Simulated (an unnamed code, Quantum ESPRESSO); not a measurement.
# Bilayer T-MoS2: surface electronic structure, part 3 of 3

Aim: the bands that angle-resolved photoemission would see on bilayer T-MoS2, and the vacuum level.

The unnamed code and Quantum ESPRESSO 7.5; DFT, LDA, plane-wave PAW, default files, scalar-relativistic (the session's first sound run).

So far, work function, upper face (eV): step 3 (relaxing the atoms) 5.33; step 4 (bands by layer) 5.33.

## Step 6: Quantum ESPRESSO: planar potential

pp.x writes the bare plus Hartree potential and average.x takes its planar mean, whose flat part in the vacuum is the vacuum level.

The input, pp.in:

```
&inputpp
  prefix = 'pes'
  outdir = './tmp'
  filplot = 'v.dat'
  plot_num = 11
/
```

The input, average.in:

```
1
v.dat
1.0
400
3
3.779
```

On the command line:

```bash
> OMP_NUM_THREADS=1 pp.x -in pp.in > pp.out
> OMP_NUM_THREADS=1 average.x < average.in > average.out
```

This step gave:

| Item | Value |
| --- | --- |
| work function, upper face | 5.330 eV |
| work function, lower face | 5.330 eV |

The planar mean, electrostatic potential oscillates, so the rows of the table below give means over windows of 1.87 Å about each position, cut where the curve ends. Its maxima inside the range that stand out by 2 % of the span (Å: eV): 8.3: -6.30, 10.2: -6.15, 12.1: 3.02, 14.0: -6.15, 15.8: -6.30. Its minima: 7.7: -15.8, 9.2: -30.3, 10.8: -15.7, 13.4: -15.7, 14.9: -30.3, 16.5: -15.8.

From the Fermi level. The planar mean, electrostatic potential by z; means over each step:

z (Å), planar mean, electrostatic potential (eV) and a bar from the least value:
```
     0.94        5.3 ##############################
     2.81        5.3 ##############################
     4.68        5.3 ##############################
     6.54        0.5 #######################
     8.42      -15.8 
    10.29      -13.7 ###
    12.16       -1.7 ####################
    14.03      -15.1 #
    15.90      -14.6 ##
    17.77        1.9 #########################
    19.64        5.3 ##############################
    21.50        5.3 ##############################
    23.38        5.3 ##############################
```

## Step 7: Projected DOS and spectra

projwfc.x splits the states by atom and shell, which the spectra need, since each shell has its own cross section.

The input, projwfc.in:

```
&projwfc
  prefix = 'pes'
  outdir = './tmp'
  filpdos = 'pes'
  ngauss = 0
  degauss = 0.00882
  DeltaE = 0.05
  Emin = -26.41
  Emax = 15.59
/
```

On the command line:

```bash
> OMP_NUM_THREADS=1 mpirun -n 8 projwfc.x -in projwfc.in > projwfc.out
```

Numbers from this step:

```yaml
share_of_occupied_states_in_no_projected_shell: 0.0086 of the occupied states in the window
dos_at_the_fermi_level: 1.901 states/eV/cell
```

## Step 8: Quantum ESPRESSO: bands

The bands are solved at chosen points on the fixed potential, and their plane-wave coefficients give each state's share by layer.

The input, bands.in:

```
&control
  calculation = 'bands'
  prefix = 'pes'
  outdir = './tmp'
  pseudo_dir = './pp'
  verbosity = 'high'
/
&system
  ibrav = 0
  nat = 6
  ntyp = 2
  ecutwfc = 40.0
  ecutrho = 200.0
  occupations = 'smearing'
  nbnd = 34
  smearing = 'fd'
  degauss = 0.00147
/
&electrons
  conv_thr = 6e-09
  mixing_beta = 0.3
  electron_maxstep = 120
  mixing_mode = 'local-TF'
  diago_full_acc = .true.
/
ATOMIC_SPECIES
S 32.0600 s_lda_v1.4.uspp.F.UPF
Mo 95.9500 mo_lda_v1.uspp.F.UPF
CELL_PARAMETERS angstrom
 3.051111944 -0.000000000 -0.000000000
 -1.525555972 2.642340454 0.000000000
 -0.000000000 0.000000000 24.172495000
ATOMIC_POSITIONS crystal
S -0.000000000 -0.000000000 0.683963610
Mo 0.333333333 0.666666667 0.617571702
S 0.666666667 0.333333333 0.550661656
S 0.333333333 0.666666667 0.449338344
Mo 0.666666667 0.333333333 0.382428298
S 0.000000000 0.000000000 0.316036390
K_POINTS crystal
48
 0.33333333 0.33333333 0.00000000 1
 0.31666667 0.31666667 0.00000000 1
 0.30000000 0.30000000 0.00000000 1
 0.28333333 0.28333333 0.00000000 1
 0.26666667 0.26666667 0.00000000 1
 0.25000000 0.25000000 0.00000000 1
 ! [... 40 more points ...]
 0.36666667 0.26666667 0.00000000 1
 0.35000000 0.30000000 0.00000000 1
```

On the command line:

```bash
> OMP_NUM_THREADS=1 mpirun -n 8 pw.x -nk 8 -in bands.in > bands.out
```

A(k,E), total over k along the path and E. Zero: Fermi level.

Ten even steps from '_' (0.0 eV⁻¹) to '@' (7.1 eV⁻¹), each cell a mean:
```
--::::______..==**##**++--++**====++====::::::::::::::..--==
__::::----::::--::..________..----::::____________::::::..__
____--==++==::____________________________..--==++==--..____
--==::....::--..______________________::==##**====++======--
::__________..--::::__________..==++****++..________::==::--
**++::____..::::++%%%%++::==##**==--::..________________--++
----++**==....::..__..++##++::....______________________::--
__::::--++++==____..::::--::::..____________________..--::__
__________::----::....@@%%@@==::::__________....::::::..____
______________::--**%%--::--####++++==--======--::::________
__________::--====++--______::====**++++==::..______________
______..::::..__====..::::::..--::--==::::--======--..______
__..::..::..::**++--::______..::::__..--------==++++--::::__
====--==--**++----++++**%%##++++##++====--::..____::------==
++++++--++--::--..__..--==--::____--__::====++++==--::==++++
==--==##++----::..::::::__::::::..::--::::::..____--++++--==
..--==::::::--::..::..________::..::--::::::::------::--::..
--++--::::**==++--______________--======....::::::....::==::
@@**====++..______::..______..::..__..----..::======++--++@@
--======::::::::..____..::..____..::::::==--..________..==--
________________..::..______..::..______..--..____..----____
______________________::..::________________======--..______
```
Columns: k along the path (Å⁻¹) from 0 to 3.25; rows upwards: E (eV) from -7.7 to 3.36.

Peaks of A(k,E) at the labelled points: for each region the eleven nearest the zero at most, each over 6 % of that point's highest, and the highest may be left out; weight and spread sum the levels within three half widths or 0.3 eV, so near peaks share levels. Peaks of the spectral function, the first 40 of 87 rows:

```csv
point,weight on,E (eV),A (1/eV),weight near the peak,rms spread of levels (eV)
K,total,-5.72,7.435,3,0.093
K,total,-4.64,12.87,2,0
K,total,-3.92,12.91,2,0
K,total,-3.34,12.74,2,0
K,total,-0.08,6.528,1,0
K,total,0.44,12.96,2,0
K,total,0.8,6.736,1,0
K,total,1.38,12.84,2,0
K,total,3.16,6.781,3,0.134
K,top,-5.72,1.324,0.924,0.072
K,top,-4.64,4.24,0.658,0
K,top,-3.92,6.353,0.991,0
K,top,-3.34,2.587,0.401,0
K,top,-0.08,2.068,0.314,0
K,top,0.44,5.433,0.841,0
K,top,0.8,2.413,0.355,0
K,top,1.38,5.445,0.849,0
K,top,3.16,2.525,1.081,0.135
K,middle,-5.92,3.605,1.919,0.152
K,middle,-5.72,4.788,1.153,0.096
K,middle,-4.64,4.387,0.683,0
K,middle,-3.34,7.572,1.198,0
K,middle,-0.08,2.392,0.371,0
K,middle,0.44,2.092,0.318,0
K,middle,0.8,1.91,0.29,0
K,middle,1.38,1.95,0.302,0
K,middle,3.16,1.73,0.839,0.131
Γ,total,-6.34,6.333,1,0
Γ,total,-4.08,6.634,1,0
Γ,total,-3.64,22.77,4,0.016
Γ,total,-2.44,6.239,1,0
Γ,total,-1.58,6.371,1,0
Γ,total,-0.74,23.91,4,0.013
Γ,total,-0.18,6.96,1,0
Γ,total,0.14,13.59,4,0.101
Γ,total,0.34,13.49,4,0.101
Γ,total,3.42,13.52,4,0.09
Γ,top,-6.34,2.696,0.426,0
Γ,top,-4.08,2.068,0.307,0
Γ,top,-3.64,8.965,1.578,0.016
```

Levels are drawn here with a half width of 0.05 eV, so heights of A(k,E) don't compare between steps with other widths.

## Step 9: Cross-check between programs

Each program ran the same cell and functional with its own potentials and basis. Levels are from each run's zero of energy.

```csv
quantity,unnamed code,QE
"work function, upper face (eV)",5.33,5.33
level at K (eV),-0.08,-0.08
level at K (eV),0.44,0.44
level at K (eV),0.80,0.80
level at K (eV),1.38,1.38
level at Γ (eV),-0.73,-0.73
level at Γ (eV),-0.18,-0.18
level at Γ (eV),0.15,0.14
level at Γ (eV),0.35,0.35
level at M (eV),-1.53,-1.53
level at M (eV),-1.13,-1.14
level at M (eV),1.72,1.72
level at M (eV),1.72,1.72
```

## Step 10: Results

| Quantity | Value |
| --- | --- |
| work function | 5.33 eV |

**Reading.** The Fermi level of bilayer T-MoS2 lies 5.33 eV below the vacuum. At 21.2 eV the valence spectrum has its highest listed peaks within 10.8 eV at 1.1 eV (Mo 4d), 3.6 eV (Mo 4d) and 5.7 eV (Mo 4d). At 1486.7 eV the valence spectrum has its highest listed peaks within 13 eV at 1.1 eV (Mo 4d), 3.6 eV (Mo 4d) and 5.7 eV (Mo 4d), and the deeper S 3s line at 13.2 eV is higher still. The shell named is the one with most of the intensity, cross sections included, not always the one with most states there. In the main run, from 1486.7 eV towards hard X-rays the S 3s share grows by 35 points, as its cross section falls more slowly with photon energy than those of the shells it gains on. The plane-wave programs agree on the work function, upper face to 0.01 eV. Over the 12 levels in this table, those of QE differ from the unnamed code's by 0.002 eV on average and 0.004 eV at most, matching each to the nearest level within 0.3 eV. The run has no spin polarisation and ends without a clear gap; magnetic or distorted states weren't searched for. This polytype is metastable: the H form is the stable one, and the T form distorts to T′ in a doubled cell. Small or evenly spaced maxima in the DOS and spectra can be ripples of the k-mesh.

[Logs are printed without paths, hosts, clocks, repeated set-up lines and the standing remarks that a program may print on its own settings, such as how far it seeks lower states.]

[Hosts, paths, dates, database ids (printed as entryN), source tags and the programs' standing remarks are cut or masked in the printed files.]

[Maps of the electrostatic potential energy from the unnamed code leave out the sawtooth potential of an applied field or a dipole correction, so their vacuum need not be flat; work functions include it.]
